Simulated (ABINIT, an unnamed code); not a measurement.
# Do two plane-wave codes agree on LiCl (P6_3mc)?, part 2 of 2

Aim: repeat a many-body step on LiCl (P6_3mc) in a second program.

ABINIT 10.8.3 and the unnamed code; LDA and many-body steps on it, plane waves. Known limits of the many-body steps: not at the basis limit; coarse k mesh.

So far. Step 3 (Screening, 3×3×2 mesh, 88 bands, screening to 114.3 eV): Local fields lower ε∞ by 16 %. On a Γ-centred mesh this coarse the value itself is usually too large, while a short band sum pulls it down. Step 4 (ABINIT, norm-conserving, Godby-Needs plasmon pole): The gap on the mesh goes from 5.52 eV to 8.52 eV, a correction of +3.00 eV.

### 6. ABINIT, norm-conserving, contour deformation

This step: G0W0 on LDA, plane waves, norm-conserving pseudopotentials.

run.abi reads:

```
acell 3*1.0 Angstrom
rprim 
  3.924882208329 0.000000000018 0.000000000000
  -1.962441104180 3.399047699266 0.000000000000
  0.000000000000 0.000000000000 6.357161000000
ntypat 2
znucl 3 17
natom 4
typat 1 1 2 2
xred 
  0.666666666667 0.333333333333 0.876017000000
  0.333333333333 0.666666666667 0.376017000000
  0.666666666667 0.333333333333 0.498984000000
  0.333333333333 0.666666666667 0.998984000000
pp_dirpath "pseudos"
pseudos "Li.upf, Cl.upf"
ecut 33
ngkpt 3 3 2
nshiftk 1
shiftk 0 0 0
kptopt 1
chksymbreak 0
istwfk *1
occopt 1
irdwfk 1
optdriver 4
nband 88
gwcalctyp 2
ecutsigx 33
symsigma 1
nkptgw 1
kptgw 
  0.0000000000 0.0000000000 0.0000000000
bdgw 
  8 12
ecuteps 4.2
irdscr 1
indata_prefix "in"
outdata_prefix "out"
tmpdata_prefix "tmp"
```

Started as:

```bash
$ OMP_NUM_THREADS=1 mpirun -n 4 abinit run.abi > log
```

Numbers of over 12 decimals in the logs are rounded to 6 here.

The log of the run:

```text
.Version 10.8.3 of ABINIT. v10.8.2 released Aug 2026.

 Symmetries : space group P6_3 m c (#186); Bravais hP (primitive hexag.)
[... echo of the input left out ...]
== DATASET  1 ==================================================================
-   mpi_nproc: 4, omp_nthreads: 1 (-1 if OMP is not activated)

--- !DatasetInfo
iteration_state: {dtset: 1, }
dimensions: {natom: 4, nkpt: 6, mband: 88, nsppol: 1, nspinor: 1, nspden: 1, mpw: 5228, }
cutoff_energies: {ecut:  33.0, pawecutdg:  -1.0, }
electrons: {nelect:   2.00000000E+01, charge:   0.00000000E+00, occopt:   1.00000000E+00, tsmear:   1.00000000E-02, }

 SIGMA: Calculation of the GW corrections

 Based on a program developped by R.W. Godby, V. Olevano, G. Onida, and L. Reining.
 Incorporated in ABINIT by V. Olevano, G.-M. Rignanese, and M. Torrent.
.Using double precision arithmetic ; gwpc =  8

[... cell and pseudopotentials left out ...]
--------------------------------------------------------------------------------

 ==== K-mesh for the wavefunctions ====
 Number of points in the irreducible wedge :     6
[... list of points left out ...]
 Together with 12 symmetry operations and time-reversal symmetry
 yields    18 points in the full Brillouin Zone.

 ==== Q-mesh for screening function ====
 Number of points in the irreducible wedge :     6
[... list of points left out ...]
 Together with 12 symmetry operations and time-reversal symmetry
 yields    18 points in the full Brillouin Zone.

 vcoul_init : cutoff-mode = AUXILIARY_FUNCTION
 q-points for optical limit:   1
     1)      0.000010    0.000020    0.000030
 setmesh: FFT mesh size selected  =    36x   36x   64
          total number of points  =        82944

 Number of electrons calculated from density =   20.0000; Expected =   20.0000
[...]
number of symmetry operations                      12
 number of k-points in BZ                           18
 number of q-points in BZ                           18
 number of frequencies for dSigma/dE                 9
 frequency step for dSigma/dE [eV]                0.25
 number of omega for Sigma on real axis              0
 max omega for Sigma on real axis  [eV]           0.00
 zcut for avoiding poles [eV]                     0.10

 EPSILON^-1 parameters (SCR file):
 dimension of the eps^-1 matrix on file            245
 dimension of the eps^-1 matrix used               245
 number of plane-waves for wavefunctions          5203
 number of bands                                    88
 number of q-points in IBZ                           6
 number of frequencies                              24
 number of real frequencies                         16
 number of imag frequencies                          8

 matrix elements of self-energy operator (all in [eV])

 Perturbative Calculation

--- !SelfEnergy_ee
iteration_state: {dtset: 1, }
kpoint     : [   0.000,    0.000,    0.000, ]
spin       : 1
KS_gap     :    5.518
QP_gap     :    8.498
Delta_QP_KS:    2.980
data: !SigmaeeData |
     Band     E0 <VxcDFT>   SigX SigC(E0)      Z dSigC/dE  Sig(E)    E-E0       E
        8  -1.808 -14.293 -18.667   2.230   0.799  -0.252 -16.006  -1.713  -3.521
        8   0.000   0.000   0.000   0.000   0.000   0.000   0.000   0.000   0.000
        9  -1.808 -14.293 -18.667   2.230   0.799  -0.252 -16.006  -1.713  -3.521
[...]
12   6.014  -8.461  -3.676  -2.928   0.851  -0.175  -6.880   1.581   7.595
       12   0.000   0.000   0.000  -0.002   0.000   0.000  -0.002  -0.002  -0.002

== END DATASET(S) ==============================================================
================================================================================

 -outvars: echo values of variables after computation  --------
           etotal      0.0000000000E+00
            nband          88
             nkpt           6
          spgroup         186
 [... the other variables as echoed above ...]

 Calculation completed.
```

This step gave:

```
G0W0 gap on the points computed              : 8.498 eV
starting gap on the mesh                     : 5.518 eV
k of the valence top                         : 0, 0, 0
k of the conduction bottom                   : 0, 0, 0
Z at the valence top                         : 0.799
Z at the conduction bottom                   : 0.856
least direct G0W0 gap on the computed points : 8.498 eV
```

Against G0W0 in ABINIT (3×3×2 mesh, 88 bands, screening to 114.3 eV, Godby-Needs plasmon pole), the gap moves by −0.019 eV.

### 7. The unnamed code, norm-conserving, Godby-Needs plasmon pole

This step: unnamed code; G0W0 on LDA, plane waves, norm-conserving pseudopotentials.

Now the one-shot GW correction: screening in the RPA, then the self-energy of the levels asked for.

input.yaml reads:

```yaml
crystal:
  lattice:
    - [3.9248822083, 0.0, 0.0]
    - [-1.9624411042, 3.3990476993, 0.0]
    - [0.0, 0.0, 6.357161]
  atoms:
    - { symbol: Li, position: [0.6666666667, 0.3333333333, 0.876017] }
    - { symbol: Li, position: [0.3333333333, 0.6666666667, 0.376017] }
    - { symbol: Cl, position: [0.6666666667, 0.3333333333, 0.498984] }
    - { symbol: Cl, position: [0.3333333333, 0.6666666667, 0.998984] }
kpoints:
  mp_grid: { grid: [3, 3, 2] }
hamiltonian:
  xc: lda
  pseudopotentials: { kind: nc, accuracy: standard }
scf:
  occupations: { method: fixed }
gw:
  n_empty_bands: 78
  ecut_chi: 114.29
  qp_bands: [v2, c2]
  qp_kpoints: [[0.0, 0.0, 0.0]]
  screening: { model: godby_needs }
  pair_densities: pseudo
  plasmon_pole_fit_frequency: 18.0322
basis:
  ecutwfc: 897.98
```

Started as:

```bash
$ dft run input.yaml --threads 4 --pin off --max-ram 7372MiB --backend cpu --events-out ev --progress --plain --runs-dir out
```

The log of the run:

```text
Warning: basis.ecutwfc = 897.98 eV is below the records' recommended 1006.821291 eV, and the density's cutoff is lower with it unless basis.ecutrho_ratio is high enough to keep the records' density cutoff: compare with a run at a higher cutoff
Engine: dft, aarch64-unknown-linux-gnu
Pseudopotentials: kind: nc
Pseudopotential: Li, nc, valence charge 3, recommended cutoff 1006.821291 eV (normal), Li.nc.paw (PseudoDojo's, or run here from an input of PseudoDojo's; its table is named by hamiltonian.pseudopotentials.accuracy)
Pseudopotential: Cl, nc, valence charge 7, recommended cutoff 761.918815 eV (normal), Cl.nc.paw (PseudoDojo's, or run here from an input of PseudoDojo's; its table is named by hamiltonian.pseudopotentials.accuracy)
Functional definition: SPW92
  exchange = slater_x
  correlation = pw_c
Crystal: 4 atoms, lattice volume = 84.810 Å³
Basis set: ecut = 897.98 eV, 5203 PW (Γ)
Bands: 14, of which v1, the nominal top of the filled ones, is band 10 counted from 1 (9 counted from 0)
Symmetry: 12 space group operations
Space group: P63mc (ITA 186), of the structure as read, at distance tolerance 4.4e-5 Å
k-points: 6 of 18
Non-local potential: Li, projectors of the file, l = 0: 2, l = 1: 2
Non-local potential: Cl, projectors of the file, l = 0: 2, l = 1: 2, l = 2: 2
Initial density: superposition of atomic densities (chi_scale 0.1, normalization cell, long waves kept (reshape's long-wave potential 0.00 eV rms))
Initial wavefunctions: pseudopotential atomic-orbital guess
Functional: x = slater, c = lda
SCF iter   1: F=—  HF=-1287.495480 eV  |F-HF|=—  |Δ(HF+E_count)|=         —  Δρ=3.44e-2  dr2=7.24e-1  ethr=3.10e-3  ⟨swp⟩=5.8  Hψ=468  notcnv=0  defer=1
preconditioner: auto → Resta (q_TF=auto, 2.144 Å⁻¹)  ε∞=2.8  [insulator: Δε(μ)=5.433 eV  Ē_g=12.094 eV  n_scr=22 (ndim 8)  ℏωp=16.1 eV  f_vac=0.000  ε∞_Penn≈2.8]
SCF iter   2: F=—  HF=-1287.216133 eV  |F-HF|=—  |Δ(HF+E_count)|=   2.79e-1  Δρ=1.68e-2  dr2=2.42e-1  ethr=3.10e-3  ⟨swp⟩=1.7  Hψ=140  notcnv=0  defer=8
SCF iter   3: F=—  HF=-1287.099737 eV  |F-HF|=—  |Δ(HF+E_count)|=   1.16e-1  Δρ=2.99e-3  dr2=3.93e-3  ethr=1.21e-3  ⟨swp⟩=2.8  Hψ=165  notcnv=0  defer=12
SCF iter   4: F=—  HF=-1287.100845 eV  |F-HF|=—  |Δ(HF+E_count)|=   1.11e-3  Δρ=3.99e-4  dr2=2.26e-4  ethr=1.97e-5  ⟨swp⟩=2.2  Hψ=97  notcnv=0  defer=12
SCF iter   5: F=—  HF=-1287.100919 eV  |F-HF|=—  |Δ(HF+E_count)|=   7.37e-5  Δρ=1.21e-4  dr2=7.74e-6  ethr=1.13e-6  ⟨swp⟩=2.2  Hψ=134  notcnv=0  defer=12
SCF iter   6: F=—  HF=-1287.100927 eV  |F-HF|=—  |Δ(HF+E_count)|=   7.82e-6  Δρ=2.45e-5  dr2=4.58e-7  ethr=3.87e-8  ⟨swp⟩=2.2  Hψ=132  notcnv=0  defer=12
SCF iter   7: F=-1287.100927 eV  HF=-1287.100927 eV  |F-HF|=4.94e-9  |Δ(HF+E_count)|=   1.02e-7  Δρ=2.20e-6  dr2=6.08e-9  ethr=5.00e-10  ⟨swp⟩=8.2  Hψ=491  notcnv=0
SCF 1 converged in 7 iterations: F = -1287.100927 eV  dr2 = 6.08e-9
NSCF: frozen V_eff on 6 k-points
G₀W₀ screening: q 1/6
[... further progress lines ...]
NSCF: frozen V_eff on 1 k-points
NSCF: frozen V_eff on 1 k-points
SCF converged after 7 iterations
Free energy (F): -1287.100927 eV
Harris-Foulkes:  -1287.100927 eV  (|F-HF|=4.94e-9)
Internal energy: -1287.100927 eV  (E = F + TS)
E sigma→0 (E₀):  -1287.100927 eV
Fermi energy:    -0.688912 eV
--- Per-component energies (eV) ---
  E_band       = -241.471166
  E_kinetic    = 582.166499
  E_local      = -905.605100  (includes V_loc(G=0)·N_el)
  E_nonlocal   = -121.092430
  E_hartree    = 266.201460
  E_xc         = -330.347089
  E_vxc        = -329.343495  (∫ρ·V_xc dr)
  E_ewald      = -778.424267
  E_smearing   = -0.000000  (= −TS)
  E_closure    = 0.000000  (closes the sum)
  Σ components = -1287.100927   (vs F -1287.100927, Δ=0.00e0)
--- Band table (eV; the first three rows and the last of 6) ---
  k-point 0: bands = [... 6 lower, -1.0205, -0.7066, -0.7066, -0.6889, 4.8242, 7.1103, 8.9580, 8.9580]
  k-point 1: bands = [... 6 lower, -0.8667, -0.8667, -0.8667, -0.8667, 6.1364, 6.1364, 9.1319, 9.1319]
  k-point 2: bands = [... 6 lower, -1.7862, -1.4324, -1.0119, -0.9166, 6.3937, 7.5335, 7.8715, 9.3983]
  k-point 5: bands = [... 6 lower, -2.0818, -2.0818, -1.0984, -1.0984, 7.6396, 7.6396, 7.7595, 7.7595]
--- G₀W₀: ω_p = 18.0322 eV, 18 q-points, 78 empty bands' worth ---
  eigenvalues of the whole cell's RPA ε∞ on this k-mesh (on a slab, of 1 + 4πα/V) = 2.3906, 2.4465, 2.4465; static W/v taken at q = 0 is 0.411393
  GN-PPA: 270868/989377 pairs with Re ω̃² < 0 across q-mesh
  bands read: the sum over 88 bands ends inside a degenerate multiplet in 1 slot, whose members it reads at an even weight; the widest, k=4: bands 88 to 89 (counted from 1) at 1/2 each
    ik  band        ε_KS         Σx   Σc(E_QP)       V_xc       Z   E_QP_lin       E_QP  E_QP is
     0     9     -0.7066   -19.0002     2.8334   -14.2911  0.8039    -2.6090    -2.5823  root
     0    10     -0.6889   -18.9499     2.7921   -14.3026  0.8039    -2.5695    -2.5440  root
     0    11      4.8242    -3.5063    -3.1599    -7.8778  0.8558     6.0452     6.0359  root
     0    12      7.1103    -3.6773    -3.2966    -8.4628  0.8524     8.6138     8.5991  root
```

The job ended after 4.7 s (4 threads; peak memory 0.62 GiB; 18 s of CPU time).

Numbers from this step:

```
G0W0 gap on the points computed : 8.580 eV
starting gap on the mesh        : 5.513 eV
Z at the valence top            : 0.8039
Z at the conduction bottom      : 0.8558
k of the valence top            : 0, 0, 0
k of the conduction bottom      : 0, 0, 0
gap by the linearised equation  : 8.615 eV
```

Against G0W0 in ABINIT (3×3×2 mesh, 88 bands, screening to 114.3 eV, Godby-Needs plasmon pole), the gap moves by +0.063 eV.

### 8. The unnamed code, PAW, contour deformation

This step: G0W0 on LDA, plane waves, PAW.

Edit input.yaml of step 7 so:

```diff
@@ -14,3 +14,2 @@
   xc: lda
-  pseudopotentials: { kind: nc, accuracy: standard }
 scf:
@@ -22,6 +21,2 @@
   qp_kpoints: [[0.0, 0.0, 0.0]]
-  screening: { model: godby_needs }
-  pair_densities: pseudo
-  plasmon_pole_fit_frequency: 18.0322
-basis:
-  ecutwfc: 897.98
+  screening: { model: contour_deformation }
```

The log of the run:

```text
[...]
Crystal: 4 atoms, lattice volume = 84.810 Å³
Basis set: ecut = 420 eV, 1701 PW (Γ)
Bands: 14, of which v1, the nominal top of the filled ones, is band 10 counted from 1 (9 counted from 0)
Symmetry: 12 space group operations
[...]
k-points: 6 of 18
[...]
SCF iter   1: F=—  HF=-2498.728113 eV  |F-HF|=—  |Δ(HF+E_count)|=         —  Δρ=5.97e-3  dr2=2.56e-2  ethr=1.77e-3  ⟨swp⟩=4.0  Hψ=364  notcnv=0  defer=11
[...]
SCF iter   6: F=-2498.711559 eV  HF=-2498.711559 eV  |F-HF|=7.84e-9  |Δ(HF+E_count)|=   5.28e-7  Δρ=2.48e-6  dr2=7.97e-9  ethr=5.00e-10  ⟨swp⟩=4.5  Hψ=326  notcnv=0
SCF 1 converged in 6 iterations: F = -2498.711559 eV  dr2 = 7.97e-9
[...]
NSCF: frozen V_eff on 6 k-points
G₀W₀ screening: q 1/6
[... further progress lines ...]
[...]
SCF converged after 6 iterations
Free energy (F): -2498.711559 eV
[...]
Internal energy: -2498.711559 eV  (E = F + TS)
E sigma→0 (E₀):  -2498.711559 eV
Fermi energy:    -0.660515 eV
[...]
--- Band table (eV; the first three rows and the last of 6) ---
  k-point 0: bands = [... 6 lower, -0.9924, -0.6783, -0.6783, -0.6605, 4.8503, 7.1355, 8.9813, 8.9813]
  k-point 1: bands = [... 6 lower, -0.8386, -0.8386, -0.8386, -0.8386, 6.1628, 6.1628, 9.1570, 9.1570]
  k-point 2: bands = [... 6 lower, -1.7588, -1.4046, -0.9838, -0.8884, 6.4196, 7.5583, 7.8972, 9.4218]
  k-point 5: bands = [... 6 lower, -2.0544, -2.0544, -1.0703, -1.0703, 7.6641, 7.6641, 7.7854, 7.7854]
--- G₀W₀: contour deformation, 5 samples at zero and on the imaginary axis and 1 off it, 18 q-points, 78 empty bands' worth ---
[...]
0     9     -0.6783   -21.1536     2.7981   -16.8439  0.7983    -2.2156    -2.1899  root
     0    10     -0.6605   -21.1071     2.7583   -16.8607  0.7986    -2.1733    -2.1487  root
     0    11      4.8503    -4.5267    -3.1568    -8.9262  0.8521     6.1060     6.0930  root
     0    12      7.1355    -4.3484    -3.3125    -9.1697  0.8470     8.6659     8.6442  root
```

Elapsed: 2.5 s, on 4 threads; peak memory 0.36 GiB; 8.7 s of CPU time.

This step gave:

| Item | Value |
| --- | --- |
| G0W0 gap on the points computed | 8.242 eV |
| starting gap on the mesh | 5.511 eV |
| Z at the valence top | 0.7986 |
| Z at the conduction bottom | 0.8521 |
| k of the valence top | 0, 0, 0 |
| k of the conduction bottom | 0, 0, 0 |
| gap by the linearised equation | 8.279 eV |

Against G0W0 in ABINIT (3×3×2 mesh, 88 bands, screening to 114.3 eV, contour deformation), the gap moves by −0.256 eV.

### 9. The unnamed code, norm-conserving, contour deformation

This step: G0W0 on LDA, plane waves, norm-conserving pseudopotentials.

Edit input.yaml of step 8 so:

```diff
@@ -14,2 +14,3 @@
   xc: lda
+  pseudopotentials: { kind: nc, accuracy: standard }
 scf:
@@ -22 +23,4 @@
   screening: { model: contour_deformation }
+  pair_densities: pseudo
+basis:
+  ecutwfc: 897.98
```

The log of the run:

```text
[...]
Crystal: 4 atoms, lattice volume = 84.810 Å³
Basis set: ecut = 897.98 eV, 5203 PW (Γ)
Bands: 14, of which v1, the nominal top of the filled ones, is band 10 counted from 1 (9 counted from 0)
Symmetry: 12 space group operations
[...]
k-points: 6 of 18
[...]
k-point 5: bands = [... 6 lower, -2.0818, -2.0818, -1.0984, -1.0984, 7.6396, 7.6396, 7.7595, 7.7595]
[...]
0     9     -0.7066   -19.0002     2.8367   -14.2911  0.7967    -2.6197    -2.5790  root
     0    10     -0.6889   -18.9499     2.7962   -14.3026  0.7970    -2.5794    -2.5400  root
     0    11      4.8242    -3.5063    -3.1737    -7.8778  0.8518     6.0341     6.0221  root
     0    12      7.1103    -3.6773    -3.3159    -8.4628  0.8468     8.6002     8.5797  root
[key lines of the parts left out:]
SCF converged after 7 iterations
Free energy (F): -1287.100927 eV
Fermi energy:    -0.688912 eV
```

Elapsed: 4.8 s, on 4 threads; peak memory 0.61 GiB; 18 s of CPU time.

Numbers from this step:

```yaml
g0w0_gap_on_the_points_computed: 8.562 eV
starting_gap_on_the_mesh: 5.513 eV
k_of_the_valence_top: 0, 0, 0
k_of_the_conduction_bottom: 0, 0, 0
gap_by_the_linearised_equation: 8.614 eV
```

Against G0W0 in ABINIT (3×3×2 mesh, 88 bands, screening to 114.3 eV, contour deformation), the gap moves by +0.064 eV.

### 10. Side by side

Times are wall times on the hardware named with each run, good to a factor of about two. A run's time includes the screening step that it read.

| run | mesh | bands | screening cutoff (eV) | DFT gap (eV) | gap on the mesh (eV) | direct (eV) | ε∞ used | time |
| --- | --- | --- | --- | --- | --- | --- | --- | --- |
| ABINIT, norm-conserving, Godby-Needs plasmon pole | 3×3×2 | 88 | 114.3 | 5.518 | 8.517 | 8.517 | 2.44 | - |
| ABINIT, norm-conserving, contour deformation | 3×3×2 | 88 | 114.3 | 5.518 | 8.498 | 8.498 | 2.45 | - |
| unnamed code, norm-conserving, Godby-Needs plasmon pole | 3×3×2 | 88 | 114.29 | 5.513 | 8.580 | - | 2.43 | 4.7 s |
| unnamed code, PAW, contour deformation | 3×3×2 | 88 | 114.29 | 5.511 | 8.242 | - | 2.43 | 2.5 s |
| unnamed code, norm-conserving, contour deformation | 3×3×2 | 88 | 114.29 | 5.513 | 8.562 | - | 2.43 | 4.8 s |

### 11. What came out

```
ABINIT, norm-conserving, Godby-Needs plasmon pole : 8.517 eV
ABINIT, norm-conserving, contour deformation      : 8.498 eV
unnamed code, norm-conserving, Godby-Needs plasmon pole : 8.580 eV
unnamed code, PAW, contour deformation                  : 8.242 eV
unnamed code, norm-conserving, contour deformation      : 8.562 eV
known limits                                      : not at the basis limit; coarse k mesh
```

What this shows: unnamed code, norm-conserving, Godby-Needs plasmon pole lies +0.063 eV from ABINIT, norm-conserving, Godby-Needs plasmon pole; the starts differ by −0.005 eV and the shifts by +0.067 eV. The unnamed code solves the quasiparticle equation for its root while ABINIT linearises it; linearised, the unnamed code gives 8.615 eV, +0.098 eV from ABINIT. The unnamed code, PAW, contour deformation lies −0.256 eV from ABINIT, norm-conserving, contour deformation; the starts differ by −0.007 eV and the shifts by −0.250 eV. The unnamed code solves the quasiparticle equation for its root while ABINIT linearises it; linearised, the unnamed code gives 8.279 eV, −0.219 eV from ABINIT. The unnamed code, norm-conserving, contour deformation lies +0.064 eV from ABINIT, norm-conserving, contour deformation; the starts differ by −0.005 eV and the shifts by +0.069 eV. The unnamed code solves the quasiparticle equation for its root while ABINIT linearises it; linearised, the unnamed code gives 8.614 eV, +0.116 eV from ABINIT. Rows with PAW differ in potentials and in the treatment of core-valence exchange; only pairs with norm-conserving files and the same frequency model test the programs themselves. The unnamed code builds its density on the GW mesh itself and its time holds the whole chain; ABINIT read a density from a denser mesh. Bands and cutoff are finite, so the gap is not at the basis limit. The miss can reach some tenths of an eV and take either sign; the mesh is an error of its own. In the G0W0 runs levels were corrected at 1 k point alone, so a gap called «on the mesh» is the least over those, and an edge elsewhere would be missed. The 3×3×2 mesh is coarse for this cell (its supercell is 12 Å along the shortest edge). The RPA ε∞ on it, from the LDA start, is 2.39 and 2.45; such meshes misread the long-range screening, most where the gap is narrow.

[Paths, hosts, dates, memory and timing lines, banners, echoed tables and standing remarks are left out of the program output.]

[Logs are printed without paths, hosts, clocks, repeated set-up lines and the standing remarks that a program may print on its own settings, such as how far it seeks lower states.]

[Runs of the session that timed out or met a known fault of the program may be left out.]

[Hosts, paths, dates, database ids (printed as entryN), source tags and the programs' standing remarks are cut or masked in the printed files.]

[G0W0 gaps are taken among the corrected bands and points alone; a level outside them can change the order at an edge.]

[Where the unnamed code stands beside ABINIT at settings called matched, ABINIT's density can come from a denser mesh and the files from another edition; pairs whose starting gaps differed by over 0.03 eV were left out, so agreement reads better than it is.]
